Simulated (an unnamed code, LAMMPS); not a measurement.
**Structural relaxation of glassy 50SiO2-21ZnO-29CaO (mol %) (140 atoms)**

Aim: bring glassy 50SiO2-21ZnO-29CaO (mol %) (140 atoms) to a nearby minimum of the energy and see what moves.

Program: the unnamed code. Level of theory: Kohn-Sham DFT, PBEsol, PAW (set soft_2), plane waves. Results are calculated unless marked as measured.

## Step 1: The starting structure

The cell holds 140 atoms: 28 Si, 12 Zn, 16 Ca and 84 O. Cell: a = 12.516 Å, b = 12.516 Å, c = 12.516 Å, α = 90.0°, β = 90.0°, γ = 90.0°. 140 atoms (28 Si, 12 Zn, 16 Ca, 84 O) placed at random at 2.99 g/cm³, melted at 4000 K for 10 ps at fixed volume with the Morse and Coulomb pair potential with partial charges (Pedone, Malavasi, Menziani, Cormack and Segre, J. Phys. Chem. B 110, 11780 (2006)). Quenched from 4000 K to 300 K at 25 K/ps and fixed volume, held 10 ps at zero pressure, then minimised at fixed cell.

Before any run, some limits are plain. The quench rate of 25 K/ps is orders of magnitude faster than experiment, which tends to freeze in extra defects. The network of bonds at the start is that of the classical potential that made the cell. The Brillouin zone is sampled at Γ only, in a cell whose shortest periodic width is 13 Å.

## Step 2: Single point at the start

A single point comes first, to see the forces before anything moves.

input.yaml

```yaml
crystal:
  lattice:
    - [12.51625, 0.0, 0.0]
    - [0.0, 12.51625, 0.0]
    - [0.0, 0.0, 12.51625]
  atoms:
    - { symbol: Si, position: [0.54036, 0.27273, 0.44737] }
    - { symbol: Si, position: [0.48401, 0.5898, 0.10808] }
    - { symbol: Si, position: [0.13048, 0.70167, 0.22397] }
    - { symbol: Si, position: [0.92487, 0.43636, 0.94923] }
    [... 130 atom lines left out ...]
    - { symbol: O, position: [0.23704, 0.44751, 0.97856] }
    - { symbol: O, position: [0.78796, 0.47494, 0.64798] }
    - { symbol: O, position: [0.2979, 0.8586, 0.60645] }
    - { symbol: O, position: [0.16766, 0.25793, 0.09852] }
    - { symbol: O, position: [0.70762, 0.23104, 0.97615] }
    - { symbol: O, position: [0.7186, 0.91244, 0.23479] }
kpoints:
  mp_grid: { grid: [1, 1, 1] }
hamiltonian:
  xc: pbesol
scf:
  occupations: { method: fixed }
output:
  forces: true
  stress: true
  populations: true
  dos:
    method: { smearing: { sigma: 0.15 } }
    de: 0.1
    projected: { site_lists: { Ca: [Ca], O: [O], Si: [Si], Zn: [Zn] } }
  eigenvalues: true
```

Launch:

```sh
$ dft run input.yaml --threads 4 --pin off --max-ram 8192MiB --backend cpu --events-out ev --progress --plain --runs-dir out
```

It took 77 s on 4 threads of Arm Neoverse V1, shared host; peak memory 3.2 GiB.

The run gave:

```
free energy                                      : -132734.1408 eV
free energy per atom                             : -948.1010 eV/atom
SCF cycles                                       : 12
pressure                                         : 1.072 GPa
r.m.s. force component                           : 0.893 eV/Å
longest force                                    : 2.848 eV/Å
Fermi energy                                     : 4.615 eV
gap (highest filled to lowest empty level) : 2.796 eV
spilling of the projection                       : 0.01325
```

The r.m.s. force component of 0.89 eV/Å and the pressure of 1.1 GPa set the starting point.

Neighbours are counted within 2.08 Å (O-Si), 3.08 Å (O-Ca), 2.43 Å (O-Zn).

Length of the force by element and coordination:

```
element  coordination  atoms  mean length of the force (eV/Å)  spread  least   most
     Ca           all     16                            0.704   0.241  0.303   1.21
     Ca             4      2                            0.522  0.0843  0.438  0.607
     Ca             5      5                            0.832   0.220  0.553   1.21
     Ca             6      5                            0.811   0.192  0.491   1.04
     Ca             7      4                            0.502   0.176  0.303  0.758
      O           all     84                             1.69   0.635  0.245   2.85
      O             2     16                             1.10   0.722  0.245   2.62
      O             3     55                             1.84   0.550  0.246   2.85
      O             4     12                             1.76   0.406  0.852   2.44
      O             5      1                             1.95       0   1.95   1.95
     Si           all     28                             1.18   0.452  0.472   2.26
     Zn           all     12                            0.767   0.350  0.365   1.64
     Zn             3      1                            0.995       0  0.995  0.995
     Zn             4     11                            0.746   0.358  0.365   1.64
```

## Step 3: Cell and atoms relaxed

The cell is relaxed with the atoms, since the starting lattice needn't suit this functional.

input.yaml, the sections that differ from step 2:

```yaml
output:
  forces: true
relax:
  f_tol: 0.03
  max_steps: 153
  cell: {}
# crystal, kpoints, hamiltonian, scf: as in step 2
```

It took 20 min on 4 threads; peak memory 3 GiB; 73 min of CPU time.

The steps of the relaxation (22 of 30):

```
step  energy less that of the first step (eV)  largest force component (eV/Å)  pressure (GPa)  volume (Å³)
   1                                   0.0000                          2.4298            1.07      1960.75
   2                                  -4.8749                          1.2358            2.25      1895.78
   4                                  -7.0249                          0.4456            0.00      1892.76
   5                                  -7.2535                          0.2713           -0.05      1888.58
   7                                  -7.5676                          0.2156           -0.07      1878.54
   8                                  -7.6867                          0.3710           -0.06      1873.45
   9                                  -7.7219                          0.4681           -0.05      1874.92
  11                                  -7.9605                          0.4709            0.06      1869.27
  12                                  -7.9870                          0.1143           -0.07      1871.44
  13                                  -8.0394                          0.5728           -0.01      1864.25
  15                                  -8.2621                          0.3921            0.00      1858.17
  16                                  -8.2873                          0.5685            0.01      1863.29
  18                                  -8.4040                          0.2737           -0.06      1861.53
  19                                  -8.4156                          0.6737            0.14      1859.01
  20                                  -8.4601                          0.1386            0.01      1858.47
  22                                  -8.4783                          0.0905           -0.01      1860.08
  23                                  -8.4676                          0.1949            0.06      1858.74
  24                                  -8.4857                          0.0385           -0.01      1859.64
  26                                  -8.4878                          0.0145            0.00      1859.50
  27                                  -8.2554                          0.0149           -0.23      1859.50
  29                                  -8.2863                          0.0222            0.04      1853.41
  30                                  -8.2670                          0.0223            0.02      1853.41
```

Relaxation steps 21, 23, 25 were tried and not accepted.

```
     cell as run  before   after  change
           a (Å)  12.516  12.062  -3.6 %
           b (Å)  12.516  12.593  +0.6 %
           c (Å)  12.516  12.215  -2.4 %
           α (°)   90.00   89.85  -0.2 %
           β (°)   90.00   89.10  -1.0 %
           γ (°)   90.00   87.51  -2.8 %
volume (Å³/atom)   14.01   13.24  -5.5 %
```

The atoms that moved most (Å, as changes of fractional coordinates times the final cell):

```
atom      dx      dy      dz  length
Ca41   0.755  -0.334   0.664   1.059
O129   0.143  -0.491   0.689   0.858
O116  -0.604   0.481   0.358   0.851
O110   0.680   0.062  -0.277   0.737
O135   0.391  -0.253   0.563   0.730
 O84   0.462   0.541   0.058   0.714
O106  -0.664   0.100  -0.005   0.671
O118   0.469  -0.134  -0.367   0.611
```

The relaxation changed the energy by -59.0 meV/atom, and atoms moved by 0.34 Å r.m.s., 1.1 Å at most.

## Step 4: Structure statistics after relaxation

Bonds before and after, by the cutoffs listed below:

```
pair  bonds before  bonds after  mean before (Å)  mean after (Å)  spread before (Å)  spread after (Å)
O-Si           112          113            1.611           1.642              0.034             0.042
O-Ca            91          102            2.496           2.455              0.190             0.221
O-Zn            47           49            1.982           1.973              0.057             0.071
```

Density 3.19 g/cm³, 13.24 Å³ an atom.

g(r), total and by pair (bins of 0.2 Å):

```
r (Å)  total   O-O   O-Si  O-Ca  O-Zn  Si-Si  Si-Ca
 1.50   0.27  0.00   1.14  0.00  0.00   0.00   0.00
 1.70   2.86  0.00  11.97  0.00  0.00   0.00   0.00
 1.90   0.72  0.00   0.08  0.00  6.81   0.00   0.00
 2.10   0.31  0.00   0.00  0.46  2.42   0.00   0.00
 2.30   0.72  0.00   0.00  5.27  0.00   0.00   0.00
 2.50   0.74  1.14   0.00  2.45  0.00   0.00   0.00
 2.70   1.54  3.92   0.00  0.62  0.20   0.00   0.00
 2.90   0.60  0.90   0.04  0.46  0.17   1.07   0.94
 3.10   1.01  1.08   0.09  0.34  0.91   3.35   2.40
 3.30   1.04  1.27   0.57  0.50  0.87   1.25   1.79
 3.50   1.00  0.89   1.12  0.35  0.90   0.00   4.13
 3.70   0.99  0.62   1.46  0.48  1.39   0.00   2.21
 3.90   0.91  0.62   1.32  1.29  0.81   0.49   1.09
 4.10   1.19  0.76   1.75  1.54  1.60   0.68   0.69
 4.30   1.06  0.64   1.76  1.25  1.50   0.51   0.17
 4.50   1.09  0.93   0.97  1.38  1.65   1.20   0.49
 4.70   1.06  1.10   1.17  1.22  0.74   1.10   0.59
 4.90   1.00  1.34   0.56  1.23  0.66   2.06   0.76
 5.10   0.99  1.25   0.61  0.95  1.01   1.51   0.75
 5.30   0.96  1.27   0.77  0.68  0.60   1.21   0.88
 5.50   0.99  1.12   0.99  0.96  0.70   1.12   0.77
 5.70   0.92  0.84   0.97  0.81  0.81   0.87   1.06
 5.90   0.95  0.95   0.87  0.76  0.95   1.19   1.52
```

Bonds by pair of elements; cutoffs follow the first minimum of g(r), held within bounds set by covalent radii, and pairs that aren't listed don't count as bonded:

```
pair A-B  cutoff (Å)  bonds  mean length (Å)  spread (Å)  shortest (Å)  B about A  A about B
    O-Si        2.16    113             1.64       0.042          1.58       1.34       4.04
    O-Ca        3.12    102             2.46       0.221          2.17       1.21       6.38
    O-Zn        2.43     49             1.97       0.071          1.83      0.583       4.08
```

How many atoms have how many bonded neighbours:

```
element  mean  2   3   4  5   6  7  9
     Ca  6.38  0   0   0  1  10  4  1
      O  3.14  9  54  21  0   0  0  0
     Si  4.04  0   0  27  1   0  0  0
     Zn  4.08  0   1   9  2   0  0  0
```

Bond angles, per cent of each kind in bins of 5°:

```
angle (°)  O-Si-O  Ca-O-Si  O-Zn-O  Si-O-Zn
    70–75     0.0      0.0     1.3      0.0
    75–80     0.0      0.8     2.6      0.0
    80–85     0.0      0.8     5.2      0.0
    85–90     1.7      8.8     5.2      0.0
    90–95     1.2     15.2     6.5      5.9
   95–100     5.2      7.2    11.7      2.0
  100–105    11.6      9.6    14.3      0.0
  105–110    39.0      4.8     9.1      3.9
  110–115    24.4      5.6    10.4     23.5
  115–120    11.6      6.4    13.0     11.8
  120–125     4.1     14.4     3.9     19.6
  125–130     0.0      8.0     3.9     11.8
  130–135     0.0      7.2     2.6     11.8
  135–140     0.0      5.6     5.2      2.0
  140–145     0.0      4.0     1.3      3.9
  145–150     0.6      0.8     1.3      2.0
  150–155     0.0      0.8     0.0      0.0
  155–160     0.0      0.0     1.3      0.0
  160–165     0.0      0.0     0.0      0.0
  165–170     0.6      0.0     1.3      2.0
```

Bond angles (no mean is given where the spread exceeds 20°):

```
  angle  count  mean (°)  spread (°)
 O-Si-O    172       109         8.4
Ca-O-Si    125       112        17.7
 O-Zn-O     77       109        18.4
Si-O-Zn     51       121        13.7
```

Oxygen atoms by the number of network formers (Si, P, Ge, B, Al, As, Ga) bound to them:

```
network formers bound to O  O atoms  per cent
                         0        0         0
                         1       55      65.5
                         2       29      34.5
```

Network units: each former by its oxygen neighbours and how many of them bridge to another former:

```
former  O neighbours  bridging O  atoms
    Si             4           1      9
    Si             4           2      8
    Si             4           3      9
    Si             4           4      1
    Si             5           2      1
```

Bond length by coordination (bonds to H left out):

```
element  coordination  atoms  mean bond length (Å)
     Ca             5      1                  2.42
     Ca             6     10                  2.44
     Ca             7      4                  2.46
     Ca             9      1                  2.57
      O             2      9                  1.66
      O             3     54                  1.97
      O             4     21                  2.19
     Si             4     27                  1.64
     Si             5      1                  1.75
     Zn             3      1                  1.86
     Zn             4      9                  1.96
     Zn             5      2                  2.06
```

Rings of the network by King's shortest-path rule, up to 12 atoms, one path for each pair of neighbours; H, halogens, alkali and alkaline-earth atoms are left out, and the last column divides by all other atoms, bonded or not:

```
ring size (atoms)  rings  per network atom
                4      3             0.024
                6      4             0.032
                8     13             0.105
               10     17             0.137
               12     22             0.177
```

First main peaks of g(r), for some of the pairs, lie near 2.7 Å (O-O), 1.6 Å (O-Si), 2.3 Å (O-Ca), 2.0 Å (O-Zn) and 3.1 Å (Si-Si). Counting bonds as in the table, 62 % of Ca atoms have 6, 64 % of O atoms have 3, 96 % of Si atoms have 4 and 75 % of Zn atoms have 4 bonded neighbours. The O-Si-O angle averages 109° with a spread of 8°. Counting bonds to Si alone, not to Zn, 34 % of the oxygens join two of these atoms and 66 % one. Rings of 12 atoms are the most common (37 % of those counted); sizes run from 4 to 12, where the search stops.

[end of part 1 of 2]

[Logs are printed without paths, hosts, clocks, repeated set-up lines and the standing remarks that a program may print on its own settings, such as how far it seeks lower states.]

[Hosts, paths, dates, database ids (printed as entryN), source tags and the programs' standing remarks are cut or masked in the printed files.]
